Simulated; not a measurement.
# FeH2SO (model structure): convergence and level of theory in optics, part 2 of 2

How far do the settings move the optical read-outs of FeH2SO (model structure)? The structure is a model built here, which may or may not match a known phase.

DFT, PBE+U, plane-wave PAW, default files, scalar-relativistic, independent-particle optical response without local fields.

So far. Step 4 (Biaxial strain, x -2.0 %, y -2.0 %): The static polarisability goes from 1.09 to 1.10 Å, the least direct gap goes from 2.81 to 2.72 eV, the onset goes from 4.04 to 4.03 eV and the strongest peak goes from 10.6 to 10.7 eV, at about the same cost. Step 5 (Spin-orbit coupling): The static polarisability stays at 1.09 Å and the least direct gap stays at 2.81 eV, at 5.5 times the base run's time.

## 6. A changed input

In this try the input is made faulty on purpose, to show what that does.

This step: DFT, PBE+U, plane-wave PAW, default files, scalar-relativistic, independent-particle optical response without local fields.

input.yaml

```yaml
crystal:
  lattice:
    - [3.5329770802, -0.7648375477, 0.0]
    - [1.1147348591, 3.8712205316, 0.0]
    - [0.0, 0.0, 32.5561320781]
  atoms:
    - { symbol: Fe, position: [0.1144060241, 0.530721124, 0.3022003295], spin: 3.0 }
    - { symbol: S, position: [0.0554769945, 0.0309075787, 0.3434832755] }
    - { symbol: O, position: [0.6100189193, 0.531030353, 0.2723952821] }
    - { symbol: H, position: [0.3917767581, 1.0121850224, 0.3623329881] }
    - { symbol: H, position: [0.6216125841, 0.3568672019, 0.2517499424] }
  periodic: [true, true, false]
magnetization:
  spin_polarized: true
kpoints:
  mp_grid: { grid: [7, 7, 1] }
scf:
  occupations: { method: gaussian, width: 0.02 }
  max_iter: 60
hamiltonian:
  xc: pbe
  pseudopotentials: { kind: paw }
  hubbard: [{ species: Fe, l: d, u_eff: 5.3 }]
output:
  optics:
    e_range: [0, 15]
    de: 0.05
    sigma: 3.0
    nscf_kmesh: { grid: [10, 10, 1] }
    bands: { spectra_wanted_up_to: 15 }
```

Command:

```
$ dft run input.yaml --threads 4 --pin off --max-ram 8192MiB --backend cpu --events-out ev --progress --plain --runs-dir out
```

Numbers of over 12 decimals in the logs are rounded to 6 here.

The log of the run:

```text
[...]
Crystal: 5 atoms, lattice volume = 473.025 Å³
Basis set: ecut = 420 eV, 9233 PW (Γ)
Bands: 22, of which v1, the nominal top of the filled ones, is band 15 counted from 1 (14 counted from 0)
Symmetry: 1 space group operations
[...]
k-points: 25 of 49 (time reversal used)
[...]
Starting moments: Σ|m| = 3 μB on 1 of 5 sites
[...]
SCF iter   1: F=—  HF=-5980.183869 eV  |F-HF|=—  |Δ(HF+E_count)|=         —  Δρ=2.64e-2 (↑2.64e-2 ↓2.52e-2)  dr2=7.11e0  dr2_m=1.34e0  M=4.000 μB ∫|m|=4.010 μB  β_m=1.00  ethr=3.10e-3  ⟨swp⟩=12.7  Hψ=8423  notcnv=0
[...]
SCF iter  50: F=-5980.508676 eV  HF=-5980.508676 eV  |F-HF|=6.55e-11  |Δ(HF+E_count)|=  2.46e-11  Δρ=3.14e-8 (↑1.86e-8 ↓3.14e-8)  dr2=5.31e-12  dr2_m=1.20e-12  M=4.000 μB ∫|m|=4.021 μB  ethr=1.00e-12  ⟨swp⟩=15.0  Hψ=6917  notcnv=0
SCF 1 converged in 50 iterations: F = -5980.508676 eV  dr2 = 5.31e-12
[...]
NSCF: frozen V_eff on 52 k-points
output.optics: what the bands over the 183 summed would add to eps1, eps2 and the energy-loss function is held between a lower and an upper bound (4 Lanczos steps). eps1, eps2 and their loss function (loss_summed_bands) are given on every row as the summed bands alone make them. Along an axis, on a row where the two bounds hold the loss function to about 1 % of the greater of itself and 0.5 % of |1/eps|, its cell (loss_completed) is given, with the completed eps1 and eps2 that it is formed of (a cell that is left empty reads nan in the table and null in the record). The two bounds hold it so along every axis on all 301 rows up to 15.000 eV. [rest of the remark cut]
SCF converged after 50 iterations
Magnetization: 4.0000 μB (17.0000 up, 13.0000 down)
Absolute magnetization: 4.0212 μB (∫|ρ↑−ρ↓|, with the PAW one-centre terms)
[...]
Per-site moments (μB) at R_I (Å): [(3.357446, 0.840479), (0.00790348, 0.560728), (0.025433, 0.400325), (0.0036791, 0.560728), (0.00285185, 0.400325)]
Free energy (F): -5980.508676 eV
[...]
Internal energy: -5980.508676 eV  (E = F + TS)
E sigma→0 (E₀):  -5980.508676 eV
Fermi energy:    -4.051198 eV
[...]
--- Band table (eV; the first three rows and the last of 50) ---
  k-point 0 ↑: bands = [... 11 lower, -9.3078, -8.5394, -7.2513, -6.7870, -5.7466, -5.4648, -2.6503, -1.0157, ... 3 higher]
  k-point 1 ↑: bands = [... 11 lower, -9.3303, -8.5628, -7.3273, -6.8242, -5.9875, -5.6183, -2.3985, -0.7462, ... 3 higher]
  k-point 2 ↑: bands = [... 11 lower, -9.3597, -8.6884, -7.6113, -6.9000, -6.4342, -5.6697, -1.8076, -0.3231, ... 3 higher]
  k-point 24 ↓: bands = [... 11 lower, -6.7097, -5.9720, -1.7981, -1.5921, -1.4454, -0.7751, -0.1967, 0.7891, ... 3 higher]
  the weakly bound empty levels are not read free of the cell's end (hubbard_term)
Occupation matrices written to <dir>
```

Run time: 5 min. Hardware: 4 threads of Intel Xeon 6975P-C (Granite Rapids), shared host; peak memory 5.5 GiB.

Reading the cycles: dr2 is the Hartree energy of the density residual (eV), the measure of convergence; HF is the Harris–Foulkes estimate of the energy, which meets the free energy F at convergence.

The run finished. A setting was moved off its sound value on purpose, so it serves as a test and not as the result.

The fault put into the input: lines several electronvolts wide (output.optics.sigma = 3.0).

The cure is to go back to the base run's input.

The static polarisability goes from 1.09 to 1.22 Å, the least direct gap stays at 2.81 eV and the strongest peak, at 10.6 eV before, now lies at 9.94 eV, at 1.7 times the base run's time. The lines are 3 eV wide here and 0.1 eV there, which moves peaks by itself.

The absorbance of the free sheet, E ∥ x has structure finer than the step of the table below, so its rows give means over 0.5 eV, whole bins alone (the curve runs from 0 to 15 eV). Peaks (eV: height): sound run 6.25: 6.80, 7.70: 8.04, 9.15: 8.44, 10.60: 9.69; this run 9.95: 7.28.

The runs together, line E ∥ x. Absorbance of the free sheet, E ∥ x against photon energy; means over each step:

```tsv
photon energy (eV)	sound run (%)	this run (%)
0.5	0	0.0124
1.0	0	0.0499
1.5	0	0.123
2.0	0	0.245
2.5	0.00196	0.434
3.0	0.190	0.706
3.5	0.382	1.07
4.0	0.651	1.54
4.5	1.80	2.09
5.0	2.84	2.72
5.5	4.78	3.40
6.0	6.33	4.09
6.5	5.83	4.77
7.0	6.51	5.39
7.5	7.17	5.95
8.0	6.85	6.42
8.5	6.36	6.79
9.0	7.52	7.06
9.5	7.93	7.22
10.0	8.46	7.27
10.5	9.22	7.20
11.0	8.85	7.01
11.5	7.08	6.71
12.0	5.77	6.33
12.5	4.81	5.88
13.0	3.88	5.39
13.5	3.31	4.90
14.0	3.23	4.43
14.5	3.07	4.01
```

## 7. Sum at the mesh points, 10×9×1

Without k·p interpolation the sum runs over the mesh points alone, as most programs do it; it is cheaper and noisier.

input.yaml, as its differences from that of step 6:

```diff
@@ -18,3 +18,2 @@
   occupations: { method: gaussian, width: 0.02 }
-  max_iter: 60
 hamiltonian:
@@ -27,4 +26,5 @@
     de: 0.05
-    sigma: 3.0
-    nscf_kmesh: { grid: [10, 10, 1] }
+    sigma: 0.1
+    nscf_kmesh: { grid: [10, 9, 1] }
+    kdotp_interpolation: "off"
     bands: { spectra_wanted_up_to: 15 }
```

The log of the run:

```text
[...]
Crystal: 5 atoms, lattice volume = 473.025 Å³
Basis set: ecut = 420 eV, 9233 PW (Γ)
Bands: 22, of which v1, the nominal top of the filled ones, is band 15 counted from 1 (14 counted from 0)
[...]
k-points: 25 of 49 (time reversal used)
[...]
SCF 1 converged in 50 iterations: F = -5980.508676 eV  dr2 = 5.31e-12
[...]
SCF converged after 50 iterations
Magnetization: 4.0000 μB (17.0000 up, 13.0000 down)
[...]
Free energy (F): -5980.508676 eV
[...]
Fermi energy:    -4.051198 eV
[...]
(head of the table of spectra)
# eps_inf(xx yy zz) = 1.419486 1.423737 1.362237
# eps_inf_bands = all
# eps_inf_summed_bands(xx yy zz) = 1.405224 1.409607 1.347871
# eps_inf_completed(xx yy zz) = 1.419486 1.423737 1.362237
# k_sum = mesh_points (output.optics.kdotp_interpolation: off)
# eps_inf_relative_error = 0.0023
# f_sum_n_eff(xx yy zz) = 14.188271 14.027384 13.955668 of n_electrons = 30.000000
# f_sum_n_eff_momentum_only(xx yy zz) = 13.414470 13.342236 13.352538
# n_bands = 91
# n_bands_set_by = photon_energy
# valid_up_to_ev = 20.113296
# evaluated_top_ev = 111.350000
# all_electron_strengths = true
# band_completion = completed
# lanczos_steps = 7
# wanted_up_to_ev = 15.000000
```

Elapsed: 92 s, on 4 threads; peak memory 3.3 GiB.

This step gave:

| Quantity | Value |
| --- | --- |
| magnetization | 4.000 μB |
| absolute magnetization | 4.021 μB |
| site moments | 3.357, 0.007903, 0.02543, 0.003679, 0.002852 μB |
| least direct gap on the mesh | 2.815 eV |
| bands summed | 91 |
| spectra valid up to | 20.11 eV |
| electrons in the f-sum | 14.19 |

The sum runs over mesh points 0.17 Å⁻¹ apart with no interpolation, so peaks are partly noise of the mesh and static values carry its error.

The absorbance of the free sheet, E ∥ x has structure finer than the step of the table below, so its rows give means over 0.5 eV, whole bins alone (the curve runs from 0 to 15 eV). Peaks (eV: height): base run 6.25: 6.80, 7.70: 8.04, 9.15: 8.44, 10.60: 9.69; sum at the mesh points, 10×9×1 6.15: 7.54, 6.95: 7.85, 7.75: 7.82, 8.90: 8.44, 9.65: 9.16, 10.55: 10.0, 10.95: 9.57.

The runs together, line E ∥ x. Absorbance of the free sheet, E ∥ x against photon energy; means over each step:

```tsv
photon energy (eV)	base run (%)	sum at the mesh points, 10×9×1 (%)
2.0	0	0
2.5	0.00196	0.00475
3.0	0.190	0.181
3.5	0.382	0.379
4.0	0.651	0.638
4.5	1.80	1.82
5.0	2.84	2.95
5.5	4.78	4.58
6.0	6.33	6.42
6.5	5.83	5.82
7.0	6.51	6.55
7.5	7.17	7.05
8.0	6.85	6.85
8.5	6.36	6.26
9.0	7.52	7.64
9.5	7.93	8.14
10.0	8.46	8.09
10.5	9.22	9.31
11.0	8.85	9.06
11.5	7.08	6.97
12.0	5.77	5.79
12.5	4.81	4.81
13.0	3.88	3.86
13.5	3.31	3.29
14.0	3.23	3.24
14.5	3.07	3.09
```

The static polarisability stays at 1.09 Å and the least direct gap stays at 2.81 eV, in 53 % of the base run's time.

## 8. Line width, 0.2 eV

The broadening is typed; it stands in for lifetimes and for the finite mesh, and it sets peak heights.

input.yaml, as its differences from that of step 7:

```diff
@@ -26,5 +26,4 @@
     de: 0.05
-    sigma: 0.1
-    nscf_kmesh: { grid: [10, 9, 1] }
-    kdotp_interpolation: "off"
+    sigma: 0.2
+    nscf_kmesh: { grid: [10, 10, 1] }
     bands: { spectra_wanted_up_to: 15 }
```

The log of the run:

```text
[...]
Crystal: 5 atoms, lattice volume = 473.025 Å³
Basis set: ecut = 420 eV, 9233 PW (Γ)
Bands: 22, of which v1, the nominal top of the filled ones, is band 15 counted from 1 (14 counted from 0)
[...]
k-points: 25 of 49 (time reversal used)
[...]
SCF 1 converged in 50 iterations: F = -5980.508676 eV  dr2 = 5.31e-12
[...]
SCF converged after 50 iterations
Magnetization: 4.0000 μB (17.0000 up, 13.0000 down)
[...]
Free energy (F): -5980.508676 eV
[...]
Fermi energy:    -4.051198 eV
[...]
(head of the table of spectra)
# eps_inf(xx yy zz) = 1.419540 1.423758 1.362337
# eps_inf_bands = all
# eps_inf_summed_bands(xx yy zz) = 1.405855 1.410136 1.348523
# eps_inf_completed(xx yy zz) = 1.419540 1.423758 1.362337
# k_sum = mesh_cells
# eps2_relative_error = 0.0080
# eps_inf_relative_error = 0.0049
# f_sum_n_eff(xx yy zz) = 14.324972 14.148381 14.085653 of n_electrons = 30.000000
# f_sum_n_eff_momentum_only(xx yy zz) = 13.538385 13.447261 13.458392
# n_bands = 94
# n_bands_set_by = photon_energy
# valid_up_to_ev = 20.148556
# evaluated_top_ev = 112.650000
# all_electron_strengths = true
# band_completion = completed
# lanczos_steps = 7
# wanted_up_to_ev = 15.000000
# change_inside_cells = 0.0003 (estimated)
```

Run time: 2.7 min. Hardware: 4 threads; peak memory 3.6 GiB; 9.6 min of CPU time.

Numbers from this step:

- onset (0.5 % absorbance, or the direct gap if higher): 3.954 eV
- strongest absorbance peak: 10.60 eV
- peak absorbance: 9.317 %
- bands summed: 94
- spectra valid up to: 20.15 eV
- program's estimate of the k-sum error in Im epsilon: 0.8 %
- electrons in the f-sum: 14.32

The absorbance of the free sheet, E ∥ x has structure finer than the step of the table below, so its rows give means over 0.5 eV, whole bins alone (the curve runs from 0 to 15 eV). Peaks (eV: height): base run 6.25: 6.80, 7.70: 8.04, 9.15: 8.44, 10.60: 9.69; line width, 0.2 eV 7.70: 7.60, 10.60: 9.32.

The runs together, line E ∥ x. Table of absorbance of the free sheet, E ∥ x by photon energy; means over each step:

```tsv
photon energy (eV)	base run (%)	line width, 0.2 eV (%)
2.0	0	0
2.5	0.00196	0.00842
3.0	0.190	0.185
3.5	0.382	0.375
4.0	0.651	0.700
4.5	1.80	1.78
5.0	2.84	2.84
5.5	4.78	4.80
6.0	6.33	6.23
6.5	5.83	5.91
7.0	6.51	6.45
7.5	7.17	7.13
8.0	6.85	6.85
8.5	6.36	6.43
9.0	7.52	7.43
9.5	7.93	7.97
10.0	8.46	8.50
10.5	9.22	9.14
11.0	8.85	8.83
11.5	7.08	7.12
12.0	5.77	5.79
12.5	4.81	4.80
13.0	3.88	3.88
13.5	3.31	3.33
14.0	3.23	3.24
14.5	3.07	3.07
```

The static polarisability stays at 1.09 Å, the least direct gap stays at 2.81 eV, the onset goes from 4.04 to 3.95 eV and the strongest peak stays at 10.6 eV, at about the same cost.

## 9. Cost and result

Missteps, static runs and runs along another axis are left out of this table.

Times are for 4 threads of Intel Xeon 6975P-C (Granite Rapids), shared host. The series side by side:

```tsv
no.	run	static polarisability along x (Å)	least direct gap on the mesh (eV)	time	memory (GiB)
1	spectrum	1.087	2.815	2.9 min	3.7
2	biaxial strain, x -2.0 %, y -2.0 %	1.104	2.715	2.8 min	3.6
3	spin-orbit coupling (k not converged)	1.087	2.813	16 min	7.2
4	sum at the mesh points, 10×9×1 (k not converged)	1.087	2.815	92 s	3.3
5	line width, 0.2 eV	1.087	2.815	2.7 min	3.6
```

## 10. What came out

| Quantity | Value |
| --- | --- |
| static polarisability along x | 1.09 Å |
| onset (0.5 % absorbance, or the direct gap if higher) | 4.04 eV |
| strongest absorbance peak | 10.6 eV |
| peak absorbance | 9.70 % |

What this shows: The static polarisability, missteps apart, moves most in “biaxial strain, x -2.0 %, y -2.0 %” (+2 %). It changes by under 1 % in “line width, 0.2 eV”, “spin-orbit coupling” and “sum at the mesh points, 10×9×1”. The absorbance passes 0.5 % only at 4.04 eV, 1.22 eV above the least direct gap: the lowest transitions are weak or forbidden for this polarisation, or few states take part. Across the runs of step 9 the static polarisability along x runs from 1.087 Å (spectrum) to 1.104 Å (biaxial strain, x -2.0 %, y -2.0 %), while the wall time spans a factor of 10. Excitons and phonon-assisted transitions are missing, and so are local fields. In the base run ε includes the program's bounded estimate of what the bands above those summed add. The magnetic state comes from one start and need not be the lowest. In the base run the cell is 32.6 Å high, and the in-plane polarisability is (ε − 1) times that height over 4π; a run in another cell uses its own height.

[Logs are printed without paths, hosts, clocks, repeated set-up lines and the standing remarks that a program may print on its own settings, such as how far it seeks lower states.]

[Hosts, paths, dates, database ids (printed as entryN), source tags and the programs' standing remarks are cut or masked in the printed files.]
